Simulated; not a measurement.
# LaNi2P2 (I4/mmm): electron–phonon coupling and resistivity

The plan: relax LaNi2P2 (I4/mmm), check its phonons, and, if the lattice is stable, compute its Eliashberg function and ρ(T).

Main program and level: unnamed code; DFT PBEsol, scalar-relativistic, plane waves, PAW.

The experiments to compare with:

For LaNi2P2 (polycrystalline, annealed, fit 1.81-7.31 K), “Structural, Thermal, Magnetic and Electronic Transport Properties of the LaNi2(Ge1-xPx)2 System” (2011, arxiv:1112.1864) gives, by low-temperature heat capacity: Sommerfeld coefficient γ (electronic specific heat coefficient) 5.87 ± 0.02 mJ/(mol K²).

This is a report of a sequence of runs, with most program output left out.

## 1. Set-up

The structure is tetragonal, space group I4/mmm (No. 139). The conventional cell has a = 4.007 Å, b = 4.007 Å, c = 9.632 Å, α = 90.00°, β = 90.00°, γ = 90.00°. Nearest to La lie 10 P at 3.07 to 3.62 Å and 8 Ni at 3.13 Å. Ni has 4 P at 2.34 Å and 4 Ni at 2.83 Å and 4 La at 3.13 Å nearest. P has 4 Ni at 2.34 Å and 1 P at 2.39 Å and 5 La at 3.07 to 3.62 Å nearest. Farther neighbours are not listed.

## 2. Rough relaxation

The start is far from rest, so a relaxation with loose thresholds does the first part.

File input.yaml:

```yaml
crystal:
  lattice:
    - [-2.0035, 2.0035, 4.816]
    - [2.0035, -2.0035, 4.816]
    - [2.0035, 2.0035, -4.816]
  atoms:
    - { symbol: La, position: [0.0, 0.0, 0.0] }
    - { symbol: Ni, position: [0.75, 0.25, 0.5] }
    - { symbol: Ni, position: [0.25, 0.75, 0.5] }
    - { symbol: P, position: [0.376, 0.376, 0.0] }
    - { symbol: P, position: [0.624, 0.624, 0.0] }
kpoints:
  mp_grid: { grid: [8, 8, 8] }
hamiltonian:
  xc: pbesol
scf:
  occupations: { method: gaussian, width: 0.1 }
output:
  forces: true
  stress: true
  eigenvalues: true
relax:
  adjacent_minimum: "off"
  f_tol: 0.05
  max_steps: 80
  cell: { stress_tol: 0.5 }
```

On the command line:

```
$ dft run input.yaml --threads 16 --pin off --max-ram 61440MiB --backend cuda --events-out ev --progress --plain --runs-dir out
```

It took 4.4 s on 1 × NVIDIA GB200 with 16 threads of Arm Neoverse V2, shared host; peak memory 1.1 GiB; 12 s of CPU time.

This run has no spin polarisation, although Ni can carry a moment.

Relaxation path:

| step | energy less that of the first step (eV) | largest force component (eV/Å) | pressure (GPa) | volume (Å³) |
| --- | --- | --- | --- | --- |
| 1 | 0.0000 | 0.8326 | -6.16 | 77.33 |
| 2 | -0.0855 | 0.5225 | -1.48 | 74.81 |
| 3 | -0.1019 | 0.2184 | 0.47 | 74.02 |
| 4 | -0.1095 | 0.0444 | -0.04 | 74.48 |
| 5* | -0.1090 | 0.0443 | -0.03 | 74.48 |

Relaxation steps marked * repeat the geometry before them on a plane-wave basis chosen anew for their cell, so energy and pressure can jump there.

The run keeps the 16 symmetry operations that it works with, so distortions that break them were not tested.

| conventional cell, symmetrised | before | after | change |
| --- | --- | --- | --- |
| a (Å) | 4.007 | 3.970 | -0.9 % |
| b (Å) | 4.007 | 3.970 | -0.9 % |
| c (Å) | 9.632 | 9.452 | -1.9 % |
| volume (Å³/atom) | 15.47 | 14.90 | -3.7 % |

The atoms that moved most (Å, as changes of fractional coordinates times the final cell):

| atom | dx | dy | dz | length |
| --- | --- | --- | --- | --- |
| P4 | 0.000 | 0.000 | -0.058 | 0.058 |
| P5 | 0.000 | 0.000 | 0.058 | 0.058 |

Numbers from this step:

```yaml
pressure: -0.03432 GPa
volume_per_atom: 14.90 Å³
metallic_on_mesh: yes
gap_on_the_k_mesh: 0 eV
```

The largest force is now 0.044 eV/Å and the largest stress component 0.42 GPa.

## 3. Relaxing cell and atoms

Lattice constant and positions set the bands and the force constants, so the cell is relaxed first.

File input.yaml:

```yaml
crystal:
  lattice:
    - [-1.9849941529, 1.9849941529, 4.725808185]
    - [1.9849941529, -1.9849941529, 4.725808185]
    - [1.9849941529, 1.9849941529, -4.725808185]
  atoms:
    - { symbol: La, position: [0.0, 0.0, 0.0] }
    - { symbol: Ni, position: [0.75, 0.25, 0.5] }
    - { symbol: Ni, position: [0.25, 0.75, 0.5] }
    - { symbol: P, position: [0.3698486204, 0.3698486204, 0.0] }
    - { symbol: P, position: [0.6301513796, 0.6301513796, 0.0] }
kpoints:
  mp_grid: { grid: [10, 10, 10] }
hamiltonian:
  xc: pbesol
scf:
  occupations: { method: gaussian, width: 0.1 }
output:
  forces: true
  stress: true
  eigenvalues: true
relax:
  adjacent_minimum: "off"
  f_tol: 0.005
  max_steps: 80
  cell: { stress_tol: 0.05 }
```

Run time: 5.5 s. Hardware: 1 × NVIDIA GB200 with 16 threads; peak memory 1.1 GiB; 20 s of CPU time.

Step by step:

| step | energy less that of the first step (eV) | largest force component (eV/Å) | pressure (GPa) | volume (Å³) |
| --- | --- | --- | --- | --- |
| 1 | 0.0000 | 0.0432 | -0.04 | 74.48 |
| 2 | -0.0011 | 0.0612 | -0.03 | 74.50 |
| 3 | -0.0016 | 0.0267 | -0.17 | 74.64 |
| 4 | -0.0016 | 0.0114 | 0.20 | 74.49 |
| 5 | -0.0017 | 0.0002 | 0.00 | 74.58 |
| 6 | -0.0017 | 0.0002 | 0.00 | 74.58 |

The log counts 1 steps on a newly chosen plane-wave basis, not all of them marked here; energy and pressure can jump at such steps.

| conventional cell, symmetrised | before | after | change |
| --- | --- | --- | --- |
| a (Å) | 3.970 | 3.959 | -0.3 % |
| b (Å) | 3.970 | 3.959 | -0.3 % |
| c (Å) | 9.452 | 9.516 | +0.7 % |
| volume (Å³/atom) | 14.90 | 14.92 | +0.1 % |

The relaxed structure:

```cif
data_structure
_symmetry_space_group_name_H-M 'P 1'
_symmetry_Int_Tables_number 1
_cell_length_a 5.5207
_cell_length_b 5.5207
_cell_length_c 5.5207
_cell_angle_alpha 137.976
_cell_angle_beta 137.976
_cell_angle_gamma 60.940
_cell_volume 74.58
loop_
_atom_site_label
_atom_site_type_symbol
_atom_site_fract_x
_atom_site_fract_y
_atom_site_fract_z
_atom_site_occupancy
La1 La 0.00000 0.00000 0.00000 1
Ni2 Ni 0.75000 0.25000 0.50000 1
Ni3 Ni 0.25000 0.75000 0.50000 1
P4 P 0.36924 0.36924 0.00000 1
P5 P 0.63076 0.63076 0.00000 1
```

Numbers from this step:

```yaml
pressure: -7.48e-4 GPa
volume_per_atom: 14.92 Å³
```

The largest force is now 2.3e-4 eV/Å and the largest stress component 0.0016 GPa.

## 4. Relaxing tightly for phonons

Residual forces and stress shift phonon frequencies, so the cell is relaxed again, with tight thresholds and the mesh and smearing of this input.

File input.yaml:

```yaml
crystal:
  lattice:
    - [-1.9795269746, 1.9795269746, 4.758223926]
    - [1.9795269746, -1.9795269746, 4.758223926]
    - [1.9795269746, 1.9795269746, -4.758223926]
  atoms:
    - { symbol: La, position: [0.0, 0.0, 0.0] }
    - { symbol: Ni, position: [0.75, 0.25, 0.5] }
    - { symbol: Ni, position: [0.25, 0.75, 0.5] }
    - { symbol: P, position: [0.3692385529, 0.3692385529, 0.0] }
    - { symbol: P, position: [0.6307614471, 0.6307614471, 0.0] }
kpoints:
  mp_grid: { grid: [10, 10, 10] }
hamiltonian:
  xc: pbesol
scf:
  occupations: { method: methfessel_paxton, width: 0.2 }
output:
  forces: true
  stress: true
  eigenvalues: true
relax:
  adjacent_minimum: "off"
  f_tol: 0.001
  max_steps: 60
  cell: { stress_tol: 0.01 }
```

Run time: 4.7 s. Hardware: 1 × NVIDIA GB200 with 16 threads; peak memory 1.1 GiB; 16 s of CPU time.

Little changed from the start: no atom moved by 0.005 Å and no cell edge by 0.1 %.

Numbers from this step:

| Item | Value |
| --- | --- |
| pressure | 0.001304 GPa |
| volume per atom | 14.91 Å³ |

The largest force is now 4.0e-4 eV/Å and the largest stress component 0.0024 GPa, small enough for phonons.

## 5. Resistivity: q 3×3×3, k 9×9×9, scattering 16×16×16

Phonons, couplings and the Boltzmann equation in one run.

File input.yaml:

```yaml
crystal:
  lattice:
    - [-1.9797872218, 1.9797872218, 4.7561712366]
    - [1.9797872218, -1.9797872218, 4.7561712366]
    - [1.9797872218, 1.9797872218, -4.7561712366]
  atoms:
    - { symbol: La, position: [0.0, 0.0, 0.0] }
    - { symbol: Ni, position: [0.75, 0.25, 0.5] }
    - { symbol: Ni, position: [0.25, 0.75, 0.5] }
    - { symbol: P, position: [0.3692566373, 0.3692566373, 0.0] }
    - { symbol: P, position: [0.6307433627, 0.6307433627, 0.0] }
kpoints:
  mp_grid: { grid: [9, 9, 9] }
hamiltonian:
  xc: pbesol
scf:
  occupations: { method: methfessel_paxton, width: 0.2 }
output:
  eigenvalues: true
phonons:
  method: dfpt
  qmesh: [3, 3, 3]
  temperatures: { t_max: 1000, t_step: 50 }
  qpath:
    path:
      - [0.0, 0.0, 0.0]
      - [0.0, 0.0, 0.5]
      - [0.25, 0.25, 0.25]
      - [0.0, 0.5, 0.0]
      - [0.0, 0.0, 0.0]
      - [0.5, 0.5, -0.5]
    npoints: 6
  electrical_resistivity:
    mesh: [16, 16, 16]
    temperatures: [20.0, 50.0, 80.0, 100.0, 150.0, 200.0, 273.0, 300.0, 400.0, 500.0, 600.0, 800.0]
  superconductivity: { mesh: [16, 16, 16] }
```

It took 1.7 min on 1 × NVIDIA GB200 with 16 threads; peak memory 7.9 GiB; 14 min of CPU time.

This step gave:

```
zero-point energy                                                              : 0.1859 eV/cell
share of imaginary modes in the plain interpolation between solved wavevectors : 0
highest frequency, solved or plainly interpolated                              : 352.4 cm⁻¹
mean sound speed                                                               : 3.775 km/s
Debye temperature elastic                                                      : 457 K
Debye temperature (second moment)                                              : 407 K
resistivity at 300 K                                                           : 24.7 μΩ cm, mean of the axes
coupling constant λ                                                            : 0.3364
density of states at the Fermi level                                           : 0.9403 states/eV a spin and cell
log mean phonon energy ħω_log                                                  : 16.94 meV
transport coupling constant λ_tr                                               : 0.4158, 0.4158, 0.316 (xx, yy, zz)
Drude plasma energy                                                            : 3.82, 3.82, 4.391 eV (xx, yy, zz)
resistivity times mean free path                                               : 17.06, 17.06, 12.75 × 10⁻¹⁶ Ω m² (xx, yy, zz)
second-moment phonon energy ħω₂                                                : 21.68 meV
```

Some points of the scattering mesh along the symmetry lines, up to three branches each (those of largest λ), at most 39 rows; the frequencies are those of the scattering step, which can differ from the solved and plainly interpolated ones; single rows converge slowly. Mode couplings:

| q1 | q2 | q3 | branch | ħω (meV) | λ_q | half width (meV) |
| --- | --- | --- | --- | --- | --- | --- |
| 0 | 0 | 0.375 | 2 | 14.9 | 0.0968 | 0.0635 |
| 0 | 0 | 0.375 | 14 | 41 | 0.0245 | 0.121 |
| 0 | 0 | 0.375 | 15 | 43.08 | 0.0358 | 0.196 |
| 0.1875 | 0.3125 | 0.1875 | 1 | 13.84 | 0.0376 | 0.0213 |
| 0.1875 | 0.3125 | 0.1875 | 3 | 16.12 | 0.0388 | 0.0298 |
| 0.1875 | 0.3125 | 0.1875 | 4 | 16.71 | 0.0183 | 0.0151 |
| 0 | 0.3125 | 0 | 1 | 9.7 | 0.0535 | 0.0149 |
| 0 | 0.3125 | 0 | 2 | 10.35 | 0.129 | 0.0408 |
| 0 | 0.3125 | 0 | 4 | 15.6 | 0.0502 | 0.0361 |
| 0.125 | 0.125 | -0.125 | 4 | 12.24 | 0.0931 | 0.0412 |
| 0.125 | 0.125 | -0.125 | 5 | 12.24 | 0.0931 | 0.0412 |
| 0.125 | 0.125 | -0.125 | 13 | 38.29 | 0.0851 | 0.369 |
| 0.5 | 0.5 | -0.5 | 1 | 10.08 | 0.227 | 0.068 |
| 0.5 | 0.5 | -0.5 | 2 | 10.08 | 0.227 | 0.068 |
| 0.5 | 0.5 | -0.5 | 10 | 31.74 | 0.0791 | 0.235 |

By its own test the run is not converged in the mesh. λ = 0.336 and 24.7 μΩ cm at 300 K. The run's own test puts 18 % between its two finest meshes on the component of the resistivity at 300 K that moves most, so it is not converged.

(Part 1 of 2 ends here.)

[Logs are printed without paths, hosts, clocks, repeated set-up lines and the standing remarks that a program may print on its own settings, such as how far it seeks lower states.]

[Hosts, paths, dates, database ids (printed as entryN), source tags and the programs' standing remarks are cut or masked in the printed files.]
